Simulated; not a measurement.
# Collinear magnetic orders of Li2MnN2, part 2 of 2

A self-consistent run ends on one state, which hangs on the start. Several orders of Li2MnN2 are therefore started and their energies compared.

Plane-wave spin-polarised DFT; first run at LDA with U = 4 eV on Mn d; each input names its own settings.

So far, largest site moment (μB): step 2 (order 1, typed as ferro +) 2.96; step 3 (start 2: antiferro q=(0,1/2,1/2) +−) 2.86; step 4 (run 3 (antiferro q=(0,1/2,0) +−)) 2.86.

## Step 5: Run 4 (antiferro q=(0,0,1/2) +−)

Level of this step: LDA with U = 4 eV on Mn d; plane-wave spin-polarised DFT, collinear, default PAW files, self-consistent single point.

The density is converged from the given moments; the state reached depends on that start.

To compare like with like, the orbital state of the lowest run so far is carried over.

This order needs a doubled cell of 10 atoms.

This run holds the same structure in another cell (b 6.053 → 3.026 Å, c 5.423 → 10.846 Å).

The input, input.yaml:

```yaml
crystal:
  lattice:
    - [3.0263108743, 0.0, 0.0]
    - [-1.5131554371, 2.6208620969, 0.0]
    - [0.0, 0.0, 10.8464300088]
  atoms:
    - { symbol: Li, position: [0.66666667, 0.33333333, 0.1768685] }
    - { symbol: Li, position: [0.66666667, 0.33333333, 0.6768685] }
    - { symbol: Li, position: [0.33333333, 0.66666667, 0.3231315] }
    - { symbol: Li, position: [0.33333333, 0.66666667, 0.8231315] }
    - { symbol: Mn, position: [0.0, 0.0, 0.0], spin: 4.5 }
    - { symbol: Mn, position: [0.0, 0.0, 0.5], spin: -4.5 }
    - { symbol: "N", position: [0.66666667, 0.33333333, 0.4003405] }
    - { symbol: "N", position: [0.66666667, 0.33333333, 0.9003405] }
    - { symbol: "N", position: [0.33333333, 0.66666667, 0.0996595] }
    - { symbol: "N", position: [0.33333333, 0.66666667, 0.5996595] }
magnetization:
  spin_polarized: true
kpoints:
  mp_grid: { grid: [10, 10, 3] }
hamiltonian:
  xc: lda
  hubbard:
    occupation_matrices:
      a2_more:
        matrix:
          - [0.991, 0.0, 0.0, 0.0, 0.0]
          - [0.0, 0.7889, 0.0, 0.0, -0.1497]
          - [0.0, 0.0, 0.7889, -0.1497, 0.0]
          - [0.0, 0.0, -0.1497, 0.8825, 0.0]
          - [0.0, -0.1497, 0.0, 0.0, 0.8825]
      a2_less:
        matrix:
          - [0.1015, 0.0, 0.0, 0.0, 0.0]
          - [0.0, 0.2715, 0.0, 0.0, 0.1107]
          - [0.0, 0.0, 0.2715, 0.1107, 0.0]
          - [0.0, 0.0, 0.1107, 0.1942, 0.0]
          - [0.0, 0.1107, 0.0, 0.0, 0.1942]
    sites:
      - { site: 4, l: d, u_eff: 4.0, starting_ns: [{ spin: up, occupation_matrix: a2_more }, { spin: down, occupation_matrix: a2_less }] }
      - { site: 5, l: d, u_eff: 4.0, starting_ns: [{ spin: up, occupation_matrix: a2_less }, { spin: down, occupation_matrix: a2_more }] }
    projectors: ortho-atomic
scf:
  occupations: { method: fermi_dirac, width: 0.05 }
  lower_state_search: "off"
checkpoint:
  write: ground.run
  compress: false
  write_wavefunctions: false
  write_every: 100000
```

Started as:

```console
> dft run input.yaml --threads 4 --pin off --max-ram 8192MiB --backend cpu --events-out ev --progress --plain --runs-dir out
```

Numbers of over 12 decimals in the logs are rounded to 6 here.

Output:

```text
[...]
Crystal: 10 atoms, lattice volume = 86.029 Å³
Basis set: ecut = 420 eV, 1669 PW (Γ)
Bands: 46, of which v1, the nominal top of the filled ones, is band 31 counted from 1 (30 counted from 0)
Symmetry: 12 space group operations
[...]
k-points: 36 of 300
[...]
Starting moments: Σ|m| = 9 μB on 2 of 10 sites
[...]
Free energy (F): -9984.404795 eV
[...]
Internal energy: -9984.404793 eV  (E = F + TS)
E sigma→0 (E₀):  -9984.404794 eV
Entropy (-TS):   -0.000002 eV (-0.000 meV/atom)
Fermi energy:    9.629251 eV
[...]
--- Specified on-site occupations, and those of the state reported ---
  electrons in the specified blocks: 10.7334 specified, 10.7344 found
[...]
Occupation matrices written to <dir>
[key lines of the parts left out:]
SCF converged after 14 iterations
Magnetization: -0.0000 μB (31.0000 up, 31.0000 down)
```

Elapsed: 6.8 s, on 4 threads of Arm Neoverse V1, shared host; peak memory 0.58 GiB.

The run ends antiferromagnetic, with moments up to 2.96 μB, 0.0910 meV an atom above the first run in free energy.

## Step 6: The states side by side

Lowest of the starts tried; no proof of the ground state. Ranking, by row:

```
               typed order        final state  order kept  energy over the lowest (meV an atom)  energy (meV a magnetic atom)  largest moment (μB)  net moment (μB a cell)  atoms
                   ferro +      ferromagnetic         yes                                     0                             0                2.962                       3      5
  antiferro q=(0,0,1/2) +-  antiferromagnetic         yes                                 0.091                         0.455                2.959                       0     10
antiferro q=(0,1/2,1/2) +-  antiferromagnetic         yes                                 14.77                         73.84                2.862                       0     10
  antiferro q=(0,1/2,0) +-  antiferromagnetic         yes                                 14.83                         74.16                2.862                       0     10
```

## Step 7: Against a Heisenberg model

Couplings from a run on the lowest state (constrained moments), for some of the shells:

```
 pair  distance (Å)  mean J (meV)  range within the shell (meV)
Mn–Mn          3.03          8.99                             0
Mn–Mn          5.24         0.249                             0
Mn–Mn          5.42       -0.0391                             0
Mn–Mn          6.05         -1.17                             0
Mn–Mn          6.21        9.8e-4                             0
Mn–Mn          7.54       0.00779                         0.025
Mn–Mn          8.01       -0.0185                             0
Mn–Mn          8.13      -0.00267                             0
```

With E = −Σ J e·e over ordered pairs, summed pair by pair out to 11.26 Å, the orders cost (meV a magnetic atom):

```
               typed order  self-consistent  from the couplings
                   ferro +              0.0                 0.0
  antiferro q=(0,0,1/2) +-              0.5                 0.4
antiferro q=(0,1/2,1/2) +-             73.8                72.6
  antiferro q=(0,1/2,0) +-             74.2                73.1
```

## Step 8: What came out

```yaml
lowest_state_found: ferromagnetic (typed ferro +)
largest_site_moment_in_that_state: 2.96 μB
net_moment_a_cell_in_that_state: 3 μB
next_state: antiferromagnetic, 0.455 meV a magnetic atom higher
```

Of the runs that finished, the ferromagnetic state from the start «ferro +» lies lowest, with moments up to 2.96 μB, 0.45 meV a magnetic atom below the next, an antiferromagnetic state. The two lowest states lie so close that the mesh, the functional or spin–orbit coupling could swap them. The moments on Mn change by no more than 4 % between the orders, so they keep their size. The couplings rank the orders as the self-consistent runs do; the largest miss is 1.21 meV, on an order at 73.8 meV.

What this leaves open: The k meshes of the cells are not all equivalent, which blurs small differences. Only the starts of this study were tried, which is no proof of the ground state: further patterns and wavevectors are not in the ranking. The cell is a computed entry of a database, at its computed volume; whether it is the phase that this substance takes at low temperature was not checked, so the results belong to this structure alone.

[Logs and program files are shortened in this print: banners, set-up blocks, solver, clock and traceback lines can be left out without a mark of their own.]

[Logs are printed without paths, hosts, clocks, repeated set-up lines and the standing remarks that a program may print on its own settings, such as how far it seeks lower states.]

[Hosts, paths, dates, database ids (printed as entryN), source tags and the programs' standing remarks are cut or masked in the printed files.]

[Where a cell is said to come from a database of computed structures, the database is the Materials Project.]
